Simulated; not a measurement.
# The substitutional impurity In_Si in Si3N4 (P6_3/m) at charge +1, part 2 of 2

One charge state (+1) of a substitutional impurity in Si3N4 (P6_3/m), run in a cell of 126 host atoms with 1 Si taken out and 1 In put in.

Plane-wave PAW DFT, PBEsol; relaxation and single points of a defect supercell at fixed charge in a uniform background.

So far: Set-up; Relaxation, PBEsol.

### 3. Single point

Level of this step: plane-wave PAW DFT, PBEsol; single point of a charged defect supercell on the structure relaxed with PBEsol; PAW set soft_1.

The relaxed structure is kept and the sampling changed to a 2×2×2 shifted mesh. This run also reports how far each state near the gap is spread.

The sampling is now a 2×2×2 shifted mesh.

Input file qp1.point/input.yaml:

```yaml
crystal:
  checkpoint: "../qp1.relax_smeared.run"
  host: checkpoint
total_charge: 1
basis:
  ecutwfc: 420
  xc_grid: 2
hamiltonian:
  xc: pbesol
  pseudopotentials: { kind: paw, paw: { folder: soft_1 }, xc_functional: pbe }
kpoints:
  mp_grid: { grid: [2, 2, 2], shift: [0.5, 0.5, 0.5] }
scf:
  occupations: { method: fermi_dirac, width: 0.01 }
  max_iter: 60
output:
  forces: true
  eigenvalues: true
  charged_corrections:
    epsilon: [4.29, 4.29, 4.37]
    static_epsilon: [8.29, 8.29, 8.25]
    defect_position: [0.352834, 0.473222, 0.583333]
  eigenstates: { localisation: true }
  populations: true
  band_densities: [{ bands: [v1, v1] }, { bands: [c1, c1] }]
  write_density: true
  write_potential: true
  volumetric_format: npy
checkpoint:
  read: "../qp1.relax_smeared.run"
  write: "../qp1.point.run"
  compress: false
  write_wavefunctions: false
  write_every: 100000
```

On the command line:

```sh
dft run input.yaml --threads 4 --pin off --max-ram 15073MiB --backend cpu --events-out ev --progress --plain --runs-dir out
```

Numbers of over 12 decimals in the logs are rounded to 6 here.

What it wrote:

```text
[...]
crystal.checkpoint: the structure is that of <dir>, a `relax` run, at its step 8: its result, under pbesol at a charge of 1 e; 126 atoms read, 0 with a starting moment; crystal.structure_sha256 for this input is
[...]
Crystal: 126 atoms, lattice volume = 1318.628 Å³
Basis set: ecut = 420 eV, 25805 PW (Γ), exchange–correlation on 180×180×120 points (8 copies of the dense FFT grid, shifted against one another)
Bands: 418, of which v1, the nominal top of the filled ones, is band 292 counted from 1 (291 counted from 0)
Symmetry: 1 space group operations
[...]
k-points: 4 of 8 (time reversal used)
[...]
Stability of the state it starts from, as read at its close in the unpolarized treatment: not read negative (Ritz values of 1 − χ₀K, real part plus size of imaginary part, from 1.0 to 1.1, by its mixing steps under no symmetry)
[...]
iter 1 solved again at ethr=3.57e-5 eV; its pass at ethr=3.10e-3 eV (dr2=2.08e-1 eV) is discarded
[...]
SCF iter  12: F=-65870.440440 eV  HF=-65870.440440 eV  |F-HF|=2.83e-8  |Δ(HF+E_count)|=   1.51e-8  Δρ=1.25e-6  dr2=3.27e-8  ethr=1.71e-11  ⟨swp⟩=14.8  Hψ=11323  notcnv=0
SCF 1 converged in 12 iterations: F = -65870.440440 eV  dr2 = 3.27e-8
[...]
SCF converged after 12 iterations
Free energy (F): -65870.440440 eV
[...]
Internal energy: -65870.432305 eV  (E = F + TS)
E sigma→0 (E₀):  -65870.436373 eV
Entropy (-TS):   -0.008136 eV (-0.065 meV/atom)
Fermi energy:    8.047379 eV
[...]
--- Forces (eV/Å), atoms counted from 1 ---
  atom   1  Si     0.07132756    -0.11013355     0.00900929
  atom   2  Si     0.09300091    -0.10200765     0.04496302
  [... 41 atoms left out ...]
  atom  44  In     0.00100550    -0.09031397    -0.03591038
  [... 7 atoms left out ...]
  atom  52  Si    -0.01970032     0.11665711    -0.00779030
  [... 3 atoms left out ...]
  atom  56  Si    -0.11884382    -0.02173065    -0.01697564
  [... 5 atoms left out ...]
  atom  62  N      0.01116376    -0.03399036     0.01383148
  [... 4 atoms left out ...]
  atom  67  N     -0.00480529    -0.00349703     0.01503301
  [... 3 atoms left out ...]
  atom  71  N     -0.01757498     0.06851589     0.00357338
  [... 11 atoms left out ...]
  atom  83  N     -0.01180889     0.00522425     0.00575020
  [... 2 atoms left out ...]
  atom  86  Si     0.13822171    -0.13636181    -0.00242675
  [... 26 atoms left out ...]
  atom 113  N     -0.02979569     0.07452816     0.00040993
  [... 13 atoms left out ...]
  max |Σ_I F_I| component: 2.59e-5 eV/Å
[...]
F Makov-Payne    = n/a  (the rows are of the electrons' constant alone; dft place-levels tells what screens the charge)
[...]
--- Band table (eV) ---
[...]
[... further k-points left out ...]
--- Löwdin populations: 126 sites ---
  site symbol       q [e]
     0     Si      2.6358
     1     Si      2.6432
  [... 41 atoms left out ...]
    43     In     12.0037
  [... 7 atoms left out ...]
    51     Si      2.6358
  [... 3 atoms left out ...]
    55     Si      2.6364
  [... 5 atoms left out ...]
    61      N      5.8730
  [... 4 atoms left out ...]
    66      N      5.8942
  [... 3 atoms left out ...]
    70      N      5.9078
  [... 11 atoms left out ...]
    82      N      5.8813
  [... 2 atoms left out ...]
    85     Si      2.6432
  [... 26 atoms left out ...]
   112      N      5.9089
  [... 13 atoms left out ...]
  spilling = 0.013745 (of n_electrons = 584.000000)
--- Band densities, each state counted as filled ---
  window                                       electrons  max residual (eV)  cut levels
  bands: [v1, v1]                               2.000000             7.8e-9           0
  bands: [c1, c1]                               2.000000             7.0e-7           0
```

Wall time 5.1 min (4 threads of Arm Neoverse V1, shared host); peak memory 9 GiB.

Under PBEsol at a 2×2×2 shifted mesh the largest force component on this structure is 0.17 eV/Å, so it isn't at rest in these settings.

States next to the filling edge at the first k-point, on the run's own zero (eigenstates.tsv). The participation number counts the atoms that a state is spread over, of 126; bands count from 0.

| spin | band | energy (eV) | occupation | participation | largest share on | share |
| --- | --- | --- | --- | --- | --- | --- |
| both | 287 | 7.715 | 2.00 | 44.5 | N106 | 0.08 |
| both | 288 | 7.776 | 2.00 | 39.8 | N71 | 0.09 |
| both | 289 | 7.839 | 2.00 | 47.2 | N64 | 0.05 |
| both | 290 | 7.896 | 2.00 | 40.8 | N66 | 0.07 |
| both | 291 | 7.972 | 2.00 | 28.5 | N62 | 0.14 |
| both | 292 | 8.030 | 1.71 | 24.8 | N62 | 0.13 |
| both | 293 | 12.776 | 0.00 | 94.7 | Si98 | 0.02 |
| both | 294 | 12.834 | 0.00 | 112.3 | Si53 | 0.02 |
| both | 295 | 12.873 | 0.00 | 99.7 | Si13 | 0.03 |
| both | 296 | 13.037 | 0.00 | 93.9 | Si51 | 0.02 |
| both | 297 | 13.059 | 0.00 | 89.5 | Si56 | 0.03 |

Valence electrons by atom (Löwdin), nearest atoms first, with the excess over far atoms of the same element, which can also hold differences between inequivalent host sites (the log counts sites from 0):

| atom | distance from the centre (Å) | electrons | excess |
| --- | --- | --- | --- |
| In44 | 0.06 | 12.004 | - |
| N67 | 1.97 | 5.894 | 0.000 |
| N71 | 2.03 | 5.908 | 0.013 |
| N113 | 2.03 | 5.909 | 0.015 |
| N62 | 2.03 | 5.873 | -0.021 |
| Si86 | 2.94 | 2.643 | 0.007 |
| Si2 | 2.94 | 2.643 | 0.007 |
| N83 | 3.07 | 5.881 | -0.013 |

Valence density in the ab plane at fractional z = 0.583, through the centre, with atoms of Si and In and N within 0.45 Å of it. It is the smooth field of the valence electrons, not physical close to the nuclei.

Ten steps, logarithmic in the rise over the least value, from '0' (0.01 × 1e0 e/Å³) to '9' (9.11 × 1e0 e/Å³), each cell a mean:
```
0001122211111110011123577754222210000
0011111000111100112224554332232210000
2222211011222111222223322112221112222
2222211235543211222344321111112356643
2222112477753111224566532100124677753
3432224677631000135777531001135676543
6653335554210000135775311111123443335
7754233321000000134432111111111112357
7643222210000000111111111110001123567
4322222100000011111000111110112223555
1122211122212354321011222211223223332
1111123554346887421135553211222234431
1001246776479996312467763111123566542
0012367764478863223677642000124777631
1112345432345543234554310000135776421
1111122112357764323332000000124442111
1100011123577764222210000000112211111
1100122235666542222110000011111100111
2111232234432222221112221222221001222
2112222333211111112355543223211124554
2111234565321001124677643222211367764
1001246776310001246776533443223577752
0001357764211111234543345664334555320
0001345532111111112212367775323332100
```
Columns run along a (13.2 Å), rows up along b (13.2 Å). Atoms in or near the plane, at fractional coordinates: Si at (0.02, 0.81), In at (0.36, 0.48), Si at (0.68, 0.14), Si at (0.19, 0.20), Si at (0.53, 0.88), Si at (0.86, 0.55), Si at (0.12, 0.65), Si at (0.46, 0.31), Si at (0.79, 0.98), N at (0.00, 0.67), N at (0.33, 0.31), N at (0.67, 0.00), N at (0.19, 0.45), N at (0.54, 0.12) and more.

Electrostatic potential energy in the ab plane at fractional z = 0.583, through the centre, with atoms of Si and In and N within 0.45 Å of it. With pseudopotentials it is smooth inside the atoms' cores, unlike the true potential.

Ten even steps from '0' (-38 eV) to '9' (14 eV), each cell a mean:
```
9999999999999999999887621362462589999
9999999999999999986423577863236899999
8767899999998999852542689987789999999
3224799997678999732336899999999975686
5525899730169999865543699999988500252
2368998401599999997101699999987213652
4578766668999999996226999999999889876
0154332689999999998889999999999999861
2543633799999999999999999999999887730
8732358999999999999999999999997432467
9877899999998655789999998899873452589
9999999778873222589997678999852335899
9999983015731113799840059999875543699
9999850147522247998510489999997200599
9999987898766788876668999999996225899
9999999999863256332379999999998888999
9999999888600152552589999999999999999
9999986435534762236899999999999999999
8999843533899887789999999867789999999
9998624437999999999876785322689998668
9998644457999999987300543633799951038
9999884004999999985014632347899720279
9999961037999999998788875458865567999
9999987789999999999999850026332279999
```
Columns run along a (13.2 Å; values clipped at the 3rd and 97th percentile), rows up along b (13.2 Å). Atoms in or near the plane, at fractional coordinates: Si at (0.02, 0.81), In at (0.36, 0.48), Si at (0.68, 0.14), Si at (0.19, 0.20), Si at (0.53, 0.88), Si at (0.86, 0.55), Si at (0.12, 0.65), Si at (0.46, 0.31), Si at (0.79, 0.98), N at (0.00, 0.67), N at (0.33, 0.31), N at (0.67, 0.00), N at (0.19, 0.45), N at (0.54, 0.12) and more.

From the caveats of place-levels on the PBEsol run of this state at a 2×2×2 shifted mesh, each cut to its opening words:

- charge +1: it parts from the run at its places by a charge that spreads by about 4.2 Å along one vector (1.5 Å or more is wide), by its potential at epsilon [4.29, 4.29, [...]
- charge +1: a band-filling correction moves a carrier to the host's band edge, which changes its energy by -0.255 eV
- charge +1: its alignment with the host at atomic sites is doubtful: the mean over the far sites moves by +0.0658 eV from their farther parts to their nearer, more than [...]
- charge +1: its displacements don't fall off away from the defect: farther atoms stand 0.026 Å off the host's places

### 4. Summary of results

| Item | Value |
| --- | --- |
| charge | +1 |
| total moment | none, the run has no spin polarisation |
| energy gained in the first finished relaxation of this state as set up | 13.03 eV, from the randomly displaced start |
| largest displacement from the ideal sites | 0.30 Å |
| neighbours of In44 | N 2.00, N 2.00, N 2.03, N 2.04, Si 2.94, Si 2.95 Å |
| move of In44 off its site | 0.06 Å |
| states at the filling edge | filled in part |

**Reading.** At charge +1 the cell relaxes by 13.03 eV from its start (a figure that depends in part on that start) in its first finished relaxation; after the last one (PBEsol) atoms stand up to 0.30 Å from the ideal sites. place-levels (PBEsol) holds charge +1 at 0 μB (lowest) and 2 μB (0.04 eV over the lowest), and puts (+1/0) at 0.00 eV (with band filling) above the valence top, with a gap of 4.19 eV. The energy fell by 13.026 eV from the randomly displaced start; against the sites as typed, N62 ends farthest off, by 0.30 Å, once the mean shift is taken out. Against a neutral run at the same places, place-levels reads the difference in charge as wide (4.22 Å where it is widest against the cell, wide from 1.51 Å); the carrier so read can be that of either run. Under PBEsol at a 2×2×2 shifted mesh, some levels at the filling edge are filled in part, under a smearing of 0.01 eV. Under PBEsol at a 2×2×2 shifted mesh, the place-levels run that reads this state adds a band-filling term of -0.26 eV, which it does where it finds carriers beyond a band edge of the host. Fixed occupations did not converge here, and a width of 0.01 eV did. Limits: the images are only 8.7 Å apart; PBEsol makes the gap too small and tends to spread out bound carriers; spin–orbit coupling, which can matter with heavy atoms, is left out; force components of up to 0.17 eV/Å remain in a run at the final settings.

[Logs are printed without paths, hosts, clocks, repeated set-up lines and the standing remarks that a program may print on its own settings, such as how far it seeks lower states.]

[Hosts, paths, dates, database ids (printed as entryN), source tags and the programs' standing remarks are cut or masked in the printed files.]

[A defect's name tells the site on which it was built; relaxed atoms can leave that site.]

[For some hosts the program warned that the k-mesh of the response run may be too coarse for force constants and the static dielectric constant; such warnings are not shown here.]
